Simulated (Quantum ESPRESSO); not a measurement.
# BP: band edges against volume, part 2 of 3

How do the gap and the masses of BP follow its volume? The cell was relaxed beforehand at this level; its volume lies 1.1 % under that of the starting entry.

Quantum ESPRESSO 7.5; DFT PBEsol, scalar-relativistic, plane waves, GBRV ultrasoft pseudopotentials.

So far, gap (eV): step 4 (band edges, V/V0 = 1) 1.11; step 6 (cell volume -2.0 %) 1.09; step 8 (cell volume +2.0 %) 1.14.

### Step 10. Band edges, V/V0 = 0.96

Input file bands.in:

```
 &control
  verbosity = 'high'
    calculation='bands',
    prefix='x',
    outdir='./tmp',
    pseudo_dir='./pseudo',
 /
 &system
  nbnd = 12
    ibrav=0,
    nat=2,
    ntyp=2,
    ecutwfc=40.0,
    ecutrho=240.0,
    occupations='smearing',
    smearing='gaussian',
    degauss=0.001,
 /
 &electrons
  diago_full_acc = .true.
  diago_thr_init = 1.0d-9
    conv_thr=1.0d-10,
    mixing_beta=0.7,
    electron_maxstep=100,
 /
ATOMIC_SPECIES
 B      10.8100  B.upf
 P      30.9738  P.upf
CELL_PARAMETERS angstrom
     0.000000000    2.229801334    2.229801334
     2.229801334    0.000000000    2.229801334
     2.229801334    2.229801334    0.000000000
ATOMIC_POSITIONS crystal
 B      0.000000000   0.000000000   0.000000000
 P      0.750000000   0.750000000   0.750000000
K_POINTS crystal
 106
   0.000000000  0.422030037  0.422030037 1
   0.000000000  0.436225393  0.436225393 1
   0.014195356  0.422030037  0.436225393 1
   0.014195356  0.436225393  0.422030037 1
   0.010037633  0.432067669  0.442105302 1
  -0.010037633  0.432067669  0.422030037 1
   0.010037633  0.442105302  0.432067669 1
  -0.010037633  0.422030037  0.432067669 1
      [... 98 more points cut here ...]
```

Command:

```console
> OMP_NUM_THREADS=1 mpirun -n 4 pw.x -nk 4 -in bands.in > bands.out
```

Log:

```text
[banner, memory and clock lines left out]
Program PWSCF v.7.5

     Atomic positions and unit cell read from directory:
     ./tmp/x.save/

     Message from routine setup:
     using ibrav=0 with symmetry is DISCOURAGED, use correct ibrav instead

     G-vector sticks info

     bravais-lattice index     =            0
     lattice parameter (alat)  =       5.9591  a.u.
     unit-cell volume          =     149.6322 (a.u.)^3
     number of atoms/cell      =            2
     number of atomic types    =            2
     number of electrons       =         8.00
[...]
25.4519  26.2830  28.7783  28.7783

          k = 0.5968 0.0201 0.0000 (   641 PWs)   bands (ev):

    -1.8455   2.1603   5.7035   5.7103  10.9901  11.8600  21.6271  21.6705
    25.3142  26.1007  28.7393  29.0535

          k = 0.5968 0.0000 0.0201 (   641 PWs)   bands (ev):

    -1.8455   2.1603   5.7035   5.7103  10.9901  11.8600  21.6271  21.6705
    25.3142  26.1007  28.7393  29.0535

     [... levels at further points cut ...]
          k = 0.0087-0.0087-0.0087 (   624 PWs)   bands (ev):

    -6.0536   9.8799   9.9005   9.9005  13.3580  13.3580  13.3630  18.0676
    21.5445  22.0234  22.0234  25.6949

     XML data file, pseudopotentials, collected wavefunctions
```

The job ended after 4.9 s (4 MPI ranks of Arm Neoverse V2, shared host; peak memory 0.17 GiB).

Principal masses from central differences at 0.008 and 0.03 1/Å; none where several bands meet, where no mass tensor could be fitted or where the gap at the point is too small for a parabola; 0.04 and 0.08 1/Å away from Γ, extrapolated to zero step, since the plane-wave count jumps with k. Band extrema:

| band | point | k1 | k2 | k3 | valleys in the zone | degeneracy | E - E_VBM (eV) | direct gap there (eV) | m1 (m_e) | m2 (m_e) | m3 (m_e) | DOS mass of one valley (m_e) | conductivity mass (m_e) | non-parabolicity (1/eV) |
| --- | --- | --- | --- | --- | --- | --- | --- | --- | --- | --- | --- | --- | --- | --- |
| conduction | Γ-X 0.84 | 0 | 0.422 | 0.422 | 6 | 1 | 1.057 | 5.241 | 0.222 | 0.222 | 1.35 | 0.404 | 0.307 | - |
| valence | Γ | 0 | 0 | 0 | 1 | 3 | 0 | 3.445 | - | - | - | - | - | - |

The gap is 1.057 eV, -58 meV against the first member of the series.

### Step 11. Cell, V/V0 = 1.04

The cell differs from the one that the last finished run ended in (a 3.153 → 3.239 Å, b 3.153 → 3.239 Å, c 3.153 → 3.239 Å).

Input file scf.in:

```
 &control
    calculation='scf',
    prefix='x',
    outdir='./tmp',
    pseudo_dir='./pseudo',
    tprnfor=.true.,
    tstress=.true.,
 /
 &system
    ibrav=0,
    nat=2,
    ntyp=2,
    ecutwfc=40.0,
    ecutrho=240.0,
    occupations='smearing',
    smearing='gaussian',
    degauss=0.001,
 /
 &electrons
    conv_thr=1.0d-10,
    mixing_beta=0.7,
    electron_maxstep=100,
 /
ATOMIC_SPECIES
 B      10.8100  B.upf
 P      30.9738  P.upf
CELL_PARAMETERS angstrom
     0.000000000    2.290095217    2.290095217
     2.290095217    0.000000000    2.290095217
     2.290095217    2.290095217    0.000000000
ATOMIC_POSITIONS crystal
 B      0.000000000   0.000000000   0.000000000
 P      0.750000000   0.750000000   0.750000000
K_POINTS automatic
 8 8 8 0 0 0
```

Command:

```console
> OMP_NUM_THREADS=1 mpirun -n 4 pw.x -nk 4 -in scf.in > scf.out
```

Log:

```text
[banner, memory and clock lines left out]
Program PWSCF v.7.5

     Message from routine setup:
     using ibrav=0 with symmetry is DISCOURAGED, use correct ibrav instead

     G-vector sticks info

     bravais-lattice index     =            0
     lattice parameter (alat)  =       6.1202  a.u.
     unit-cell volume          =     162.1016 (a.u.)^3
     number of atoms/cell      =            2
     number of atomic types    =            2
[...]
Total force =     0.000000     Total SCF correction =     0.000000

     Computing stress (Cartesian axis) and pressure

          total   stress  (Ry/bohr**3)                   (kbar)     P=      -61.67
  -0.00041922  -0.00000000   0.00000000          -61.67       -0.00        0.00
  -0.00000000  -0.00041922  -0.00000000           -0.00      -61.67       -0.00
   0.00000000  -0.00000000  -0.00041922            0.00       -0.00      -61.67

     XML data file, charge density, pseudopotentials, collected wavefunctions
[key lines of the parts left out:]
!    total energy              =     -21.89926877 Ry
the Fermi energy is     9.6473 ev
convergence has been achieved in   8 iterations
```

It took 1.6 s on 4 MPI ranks; peak memory 0.17 GiB; 6 s of CPU time.

The pressure is -6.17 GPa.

The run ends at a pressure of -6.17 GPa.

### Step 12. Band edges, V/V0 = 1.04

Input file bands.in:

```
 &control
  verbosity = 'high'
    calculation='bands',
    prefix='x',
    outdir='./tmp',
    pseudo_dir='./pseudo',
 /
 &system
  nbnd = 12
    ibrav=0,
    nat=2,
    ntyp=2,
    ecutwfc=40.0,
    ecutrho=240.0,
    occupations='smearing',
    smearing='gaussian',
    degauss=0.001,
 /
 &electrons
  diago_full_acc = .true.
  diago_thr_init = 1.0d-9
    conv_thr=1.0d-10,
    mixing_beta=0.7,
    electron_maxstep=100,
 /
ATOMIC_SPECIES
 B      10.8100  B.upf
 P      30.9738  P.upf
CELL_PARAMETERS angstrom
     0.000000000    2.290095217    2.290095217
     2.290095217    0.000000000    2.290095217
     2.290095217    2.290095217    0.000000000
ATOMIC_POSITIONS crystal
 B      0.000000000   0.000000000   0.000000000
 P      0.750000000   0.750000000   0.750000000
K_POINTS crystal
 106
   0.000000000  0.412249566  0.412249566 1
   0.000000000  0.426828765  0.426828765 1
   0.014579199  0.412249566  0.426828765 1
   0.014579199  0.426828765  0.412249566 1
   0.010309050  0.422558616  0.432867667 1
  -0.010309050  0.422558616  0.412249566 1
   0.010309050  0.432867667  0.422558616 1
  -0.010309050  0.412249566  0.422558616 1
      [... 98 more points cut here ...]
```

Command:

```console
> OMP_NUM_THREADS=1 mpirun -n 4 pw.x -nk 4 -in bands.in > bands.out
```

Log:

```text
[banner, memory and clock lines left out]
Program PWSCF v.7.5

     Atomic positions and unit cell read from directory:
     ./tmp/x.save/

     Message from routine setup:
     using ibrav=0 with symmetry is DISCOURAGED, use correct ibrav instead

     G-vector sticks info

     bravais-lattice index     =            0
     lattice parameter (alat)  =       6.1202  a.u.
     unit-cell volume          =     162.1016 (a.u.)^3
     number of atoms/cell      =            2
     number of atomic types    =            2
     number of electrons       =         8.00
[...]
23.2704  24.6171  26.5514  26.9926

          k = 0.5830 0.0206-0.0000 (   696 PWs)   bands (ev):

    -2.6786   1.5426   4.9254   4.9334  10.0057  10.9599  19.6970  19.7402
    23.1162  24.4318  26.3688  27.2643

          k = 0.5830 0.0000 0.0206 (   696 PWs)   bands (ev):

    -2.6786   1.5426   4.9254   4.9334  10.0057  10.9599  19.6970  19.7402
    23.1162  24.4318  26.3688  27.2643

     [... levels at further points cut ...]
          k = 0.0089-0.0089-0.0089 (   707 PWs)   bands (ev):

    -6.4297   8.7839   8.8049   8.8049  12.1394  12.1394  12.1439  15.7550
    19.8918  20.7020  20.7020  24.1629

     XML data file, pseudopotentials, collected wavefunctions
```

Run time: 4.9 s. Hardware: 4 MPI ranks; peak memory 0.17 GiB; 19 s of CPU time.

Principal masses from central differences at 0.008 and 0.03 1/Å; none where several bands meet, where no mass tensor could be fitted or where the gap at the point is too small for a parabola; 0.04 and 0.08 1/Å away from Γ, extrapolated to zero step, since the plane-wave count jumps with k. Band extrema:

| band | point | k1 | k2 | k3 | valleys in the zone | degeneracy | E - E_VBM (eV) | direct gap there (eV) | m1 (m_e) | m2 (m_e) | m3 (m_e) | DOS mass of one valley (m_e) | conductivity mass (m_e) | non-parabolicity (1/eV) |
| --- | --- | --- | --- | --- | --- | --- | --- | --- | --- | --- | --- | --- | --- | --- |
| conduction | Γ-X 0.82 | 0 | 0.4122 | 0.4122 | 6 | 1 | 1.168 | 5.036 | 0.223 | 0.223 | 1.22 | 0.393 | 0.307 | - |
| valence | Γ | 0 | 0 | 0 | 1 | 3 | 0 | 3.322 | - | - | - | - | - | - |

The gap is 1.168 eV, +53 meV against the first member of the series.

### Step 13. Cell, V/V0 = 0.94

The cell differs from the one that the last finished run ended in (a 3.239 → 3.131 Å, b 3.239 → 3.131 Å, c 3.239 → 3.131 Å).

scf.in: that of step 11 with these lines changed.

```diff
@@ -27,5 +27,5 @@
 CELL_PARAMETERS angstrom
-     0.000000000    2.290095217    2.290095217
-     2.290095217    0.000000000    2.290095217
-     2.290095217    2.290095217    0.000000000
+     0.000000000    2.214207808    2.214207808
+     2.214207808    0.000000000    2.214207808
+     2.214207808    2.214207808    0.000000000
 ATOMIC_POSITIONS crystal
```

Command:

```console
> OMP_NUM_THREADS=1 mpirun -n 4 pw.x -nk 4 -in scf.in > scf.out
```

Log:

```text
[banner, memory and clock lines left out]
Program PWSCF v.7.5

     Message from routine setup:
     using ibrav=0 with symmetry is DISCOURAGED, use correct ibrav instead

     G-vector sticks info

     bravais-lattice index     =            0
     lattice parameter (alat)  =       5.9174  a.u.
     unit-cell volume          =     146.5149 (a.u.)^3
     number of atoms/cell      =            2
     number of atomic types    =            2
[...]
Total force =     0.000000     Total SCF correction =     0.000000

     Computing stress (Cartesian axis) and pressure

          total   stress  (Ry/bohr**3)                   (kbar)     P=      117.65
   0.00079977   0.00000000   0.00000000          117.65        0.00        0.00
   0.00000000   0.00079977  -0.00000000            0.00      117.65       -0.00
  -0.00000000  -0.00000000   0.00079977           -0.00       -0.00      117.65

     XML data file, charge density, pseudopotentials, collected wavefunctions
[key lines of the parts left out:]
!    total energy              =     -21.89702565 Ry
the Fermi energy is    10.3111 ev
convergence has been achieved in   8 iterations
```

Wall time 1.6 s (4 MPI ranks); peak memory 0.17 GiB.

The pressure is 11.77 GPa.

The run ends at a pressure of 11.77 GPa.

### Step 14. Band edges, V/V0 = 0.94

Input file bands.in:

```
 &control
  verbosity = 'high'
    calculation='bands',
    prefix='x',
    outdir='./tmp',
    pseudo_dir='./pseudo',
 /
 &system
  nbnd = 12
    ibrav=0,
    nat=2,
    ntyp=2,
    ecutwfc=40.0,
    ecutrho=240.0,
    occupations='smearing',
    smearing='gaussian',
    degauss=0.001,
 /
 &electrons
  diago_full_acc = .true.
  diago_thr_init = 1.0d-9
    conv_thr=1.0d-10,
    mixing_beta=0.7,
    electron_maxstep=100,
 /
ATOMIC_SPECIES
 B      10.8100  B.upf
 P      30.9738  P.upf
CELL_PARAMETERS angstrom
     0.000000000    2.214207808    2.214207808
     2.214207808    0.000000000    2.214207808
     2.214207808    2.214207808    0.000000000
ATOMIC_POSITIONS crystal
 B      0.000000000   0.000000000   0.000000000
 P      0.750000000   0.750000000   0.750000000
K_POINTS crystal
 106
   0.000000000  0.425304011  0.425304011 1
   0.000000000  0.439400095  0.439400095 1
   0.014096085  0.425304011  0.439400095 1
   0.014096085  0.439400095  0.425304011 1
   0.009967437  0.435271448  0.445238885 1
  -0.009967437  0.435271448  0.425304011 1
   0.009967437  0.445238885  0.435271448 1
  -0.009967437  0.425304011  0.435271448 1
      [... 98 more points cut here ...]
```

Command:

```console
> OMP_NUM_THREADS=1 mpirun -n 4 pw.x -nk 4 -in bands.in > bands.out
```

Log:

```text
[banner, memory and clock lines left out]
Program PWSCF v.7.5

     Atomic positions and unit cell read from directory:
     ./tmp/x.save/

     Message from routine setup:
     using ibrav=0 with symmetry is DISCOURAGED, use correct ibrav instead

     G-vector sticks info

     bravais-lattice index     =            0
     lattice parameter (alat)  =       5.9174  a.u.
     unit-cell volume          =     146.5149 (a.u.)^3
     number of atoms/cell      =            2
     number of atomic types    =            2
     number of electrons       =         8.00
[...]
26.0490  26.7452  29.2598  29.2598

          k = 0.6015 0.0199 0.0000 (   622 PWs)   bands (ev):

    -1.6032   2.3120   5.9154   5.9217  11.2573  12.1016  22.1635  22.2069
    25.9156  26.5648  29.3176  29.5350

          k = 0.6015 0.0000 0.0199 (   622 PWs)   bands (ev):

    -1.6032   2.3120   5.9154   5.9217  11.2573  12.1016  22.1635  22.2069
    25.9156  26.5648  29.3176  29.5350

     [... levels at further points cut ...]
          k = 0.0086-0.0086-0.0086 (   609 PWs)   bands (ev):

    -5.9500  10.1783  10.1989  10.1989  13.6936  13.6936  13.6988  18.6953
    22.0004  22.3843  22.3843  26.1126

     XML data file, pseudopotentials, collected wavefunctions
```

Elapsed: 4.8 s, on 4 MPI ranks; peak memory 0.17 GiB; 19 s of CPU time.

Principal masses from central differences at 0.008 and 0.03 1/Å; none where several bands meet, where no mass tensor could be fitted or where the gap at the point is too small for a parabola; 0.04 and 0.08 1/Å away from Γ, extrapolated to zero step, since the plane-wave count jumps with k. Band extrema:

| band | point | k1 | k2 | k3 | valleys in the zone | degeneracy | E - E_VBM (eV) | direct gap there (eV) | m1 (m_e) | m2 (m_e) | m3 (m_e) | DOS mass of one valley (m_e) | conductivity mass (m_e) | non-parabolicity (1/eV) |
| --- | --- | --- | --- | --- | --- | --- | --- | --- | --- | --- | --- | --- | --- | --- |
| conduction | Γ-X 0.85 | 0 | 0.4253 | 0.4253 | 6 | 1 | 1.026 | 5.296 | 0.222 | 0.222 | 1.42 | 0.411 | 0.308 | - |
| valence | Γ | 0 | 0 | 0 | 1 | 3 | 0 | 3.482 | - | - | - | - | - | - |

The gap is 1.026 eV, -89 meV against the first member of the series.

### Step 15. Cell, V/V0 = 1.06

The cell differs from the one that the last finished run ended in (a 3.131 → 3.259 Å, b 3.131 → 3.259 Å, c 3.131 → 3.259 Å).

scf.in: that of step 13 with these lines changed.

```diff
@@ -27,5 +27,5 @@
 CELL_PARAMETERS angstrom
-     0.000000000    2.214207808    2.214207808
-     2.214207808    0.000000000    2.214207808
-     2.214207808    2.214207808    0.000000000
+     0.000000000    2.304682204    2.304682204
+     2.304682204    0.000000000    2.304682204
+     2.304682204    2.304682204    0.000000000
 ATOMIC_POSITIONS crystal
```

Command:

```console
> OMP_NUM_THREADS=1 mpirun -n 4 pw.x -nk 4 -in scf.in > scf.out
```

Log:

```text
[banner, memory and clock lines left out]
Program PWSCF v.7.5

     Message from routine setup:
     using ibrav=0 with symmetry is DISCOURAGED, use correct ibrav instead

     G-vector sticks info

     bravais-lattice index     =            0
     lattice parameter (alat)  =       6.1592  a.u.
     unit-cell volume          =     165.2189 (a.u.)^3
     number of atoms/cell      =            2
     number of atomic types    =            2
[...]
Total force =     0.000000     Total SCF correction =     0.000000

     Computing stress (Cartesian axis) and pressure

          total   stress  (Ry/bohr**3)                   (kbar)     P=      -88.34
  -0.00060053  -0.00000000   0.00000000          -88.34       -0.00        0.00
  -0.00000000  -0.00060053   0.00000000           -0.00      -88.34        0.00
   0.00000000   0.00000000  -0.00060053            0.00        0.00      -88.34

     XML data file, charge density, pseudopotentials, collected wavefunctions
[key lines of the parts left out:]
!    total energy              =     -21.89768107 Ry
the Fermi energy is     9.3612 ev
convergence has been achieved in   8 iterations
```

The job ended after 1.6 s (4 MPI ranks; peak memory 0.17 GiB).

The pressure is -8.83 GPa.

The run ends at a pressure of -8.83 GPa.

### Step 16. Band edges, V/V0 = 1.06

Input file bands.in:

```
 &control
  verbosity = 'high'
    calculation='bands',
    prefix='x',
    outdir='./tmp',
    pseudo_dir='./pseudo',
 /
 &system
  nbnd = 12
    ibrav=0,
    nat=2,
    ntyp=2,
    ecutwfc=40.0,
    ecutrho=240.0,
    occupations='smearing',
    smearing='gaussian',
    degauss=0.001,
 /
 &electrons
  diago_full_acc = .true.
  diago_thr_init = 1.0d-9
    conv_thr=1.0d-10,
    mixing_beta=0.7,
    electron_maxstep=100,
 /
ATOMIC_SPECIES
 B      10.8100  B.upf
 P      30.9738  P.upf
CELL_PARAMETERS angstrom
     0.000000000    2.304682204    2.304682204
     2.304682204    0.000000000    2.304682204
     2.304682204    2.304682204    0.000000000
ATOMIC_POSITIONS crystal
 B      0.000000000   0.000000000   0.000000000
 P      0.750000000   0.750000000   0.750000000
K_POINTS crystal
 106
   0.000000000  0.410400882  0.410400882 1
   0.000000000  0.425072944  0.425072944 1
   0.014672063  0.410400882  0.425072944 1
   0.014672063  0.425072944  0.410400882 1
   0.010374715  0.420775597  0.431150312 1
  -0.010374715  0.420775597  0.410400882 1
   0.010374715  0.431150312  0.420775597 1
  -0.010374715  0.410400882  0.420775597 1
      [... 98 more points cut here ...]
```

Command:

```console
> OMP_NUM_THREADS=1 mpirun -n 4 pw.x -nk 4 -in bands.in > bands.out
```

Log:

```text
[banner, memory and clock lines left out]
Program PWSCF v.7.5

     Atomic positions and unit cell read from directory:
     ./tmp/x.save/

     Message from routine setup:
     using ibrav=0 with symmetry is DISCOURAGED, use correct ibrav instead

     G-vector sticks info

     bravais-lattice index     =            0
     lattice parameter (alat)  =       6.1592  a.u.
     unit-cell volume          =     165.2189 (a.u.)^3
     number of atoms/cell      =            2
     number of atomic types    =            2
     number of electrons       =         8.00
[...]
22.7718  24.2403  25.9787  26.5792

          k = 0.5804 0.0207 0.0000 (   704 PWs)   bands (ev):

    -2.8601   1.3899   4.7466   4.7549   9.7788  10.7495  19.2607  19.3039
    22.6136  24.0550  25.8122  26.8493

          k = 0.5804 0.0000 0.0207 (   704 PWs)   bands (ev):

    -2.8601   1.3899   4.7466   4.7549   9.7788  10.7495  19.2607  19.3039
    22.6136  24.0550  25.8122  26.8493

     [... levels at further points cut ...]
          k = 0.0090-0.0090-0.0090 (   725 PWs)   bands (ev):

    -6.5152   8.5321   8.5532   8.5532  11.8622  11.8622  11.8665  15.2231
    19.5160  20.3990  20.3990  23.8110

     XML data file, pseudopotentials, collected wavefunctions
```

Elapsed: 4.9 s, on 4 MPI ranks; peak memory 0.17 GiB; 19 s of CPU time.

Principal masses from central differences at 0.008 and 0.03 1/Å; none where several bands meet, where no mass tensor could be fitted or where the gap at the point is too small for a parabola; 0.04 and 0.08 1/Å away from Γ, extrapolated to zero step, since the plane-wave count jumps with k. Band extrema:

| band | point | k1 | k2 | k3 | valleys in the zone | degeneracy | E - E_VBM (eV) | direct gap there (eV) | m1 (m_e) | m2 (m_e) | m3 (m_e) | DOS mass of one valley (m_e) | conductivity mass (m_e) | non-parabolicity (1/eV) |
| --- | --- | --- | --- | --- | --- | --- | --- | --- | --- | --- | --- | --- | --- | --- |
| conduction | Γ-X 0.82 | 0 | 0.4104 | 0.4104 | 6 | 1 | 1.193 | 4.988 | 0.224 | 0.224 | 1.21 | 0.393 | 0.307 | - |
| valence | Γ | 0 | 0 | 0 | 1 | 3 | 0 | 3.296 | - | - | - | - | - | - |

The gap is 1.193 eV, +78 meV against the first member of the series.

(Continued in part 3 of 3.)

[Launcher and loader lines and one remark on files are left out of these logs.]

[Logs are printed without paths, hosts, clocks, repeated set-up lines and the standing remarks that a program may print on its own settings, such as how far it seeks lower states.]

[Hosts, paths, dates, database ids (printed as entryN), source tags and the programs' standing remarks are cut or masked in the printed files.]
